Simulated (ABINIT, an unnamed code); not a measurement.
An input for ABINIT 10.8.3 (AlP (F-43m)):

```
acell 3*1.0 Angstrom
rprim 
  -0.000000000000 2.736483713000 2.736483713000
  2.736483713000 -0.000000000000 2.736483713000
  2.736483713000 2.736483713000 -0.000000000000
ntypat 2
znucl 13 15
natom 2
typat 1 2
xred 
  0.000000000000 0.000000000000 0.000000000000
  0.750000000000 0.750000000000 0.750000000000
pp_dirpath "pseudos"
pseudos "Al.upf, P.upf"
ecut 18
ngkpt 8 8 8
nshiftk 1
shiftk 0.11 0.21 0.31
kptopt 3
chksymbreak 0
istwfk *1
occopt 1
irdwfk 1
optdriver 99
bs_calctype 1
mbpt_sciss 0.825 eV
bs_loband 2
nband 8
bs_exchange_term 1
bs_coulomb_term 21
bs_coupling 0
bs_algorithm 2
bs_freq_mesh 0 10 0.1 eV
zcut 0.15 eV
ecuteps 3
ecutwfn 12
inclvkb 2
mdf_epsinf 8.09
irdden 1
bs_haydock_niter 300
bs_haydock_tol -0.02 0
indata_prefix "in"
outdata_prefix "out"
tmpdata_prefix "tmp"
```

```sh
OMP_NUM_THREADS=1 mpirun -n 4 abinit run.abi > log
```

Estimate wall time and host memory on 4 MPI ranks of Intel Xeon 6975P-C (Granite Rapids), shared host.

It took 7.5 min; on shared hardware allow 3.7 min to 15 min. Peak host memory was 1.9 GiB.

The kernel grows as the square of the matrix size, and full diagonalisation as its cube.

[Paths, hosts, dates, memory and timing lines, banners, echoed tables and standing remarks are left out of the program output.]

[Logs are printed without paths, hosts, clocks, repeated set-up lines and the standing remarks that a program may print on its own settings, such as how far it seeks lower states.]

[Runs of the session that timed out or met a known fault of the program may be left out.]

[Hosts, paths, dates, database ids (printed as entryN), source tags and the programs' standing remarks are cut or masked in the printed files.]

[G0W0 gaps are taken among the corrected bands and points alone; a level outside them can change the order at an edge.]

[Where the unnamed code stands beside ABINIT at settings called matched, ABINIT's density can come from a denser mesh and the files from another edition; pairs whose starting gaps differed by over 0.03 eV were left out, so agreement reads better than it is.]
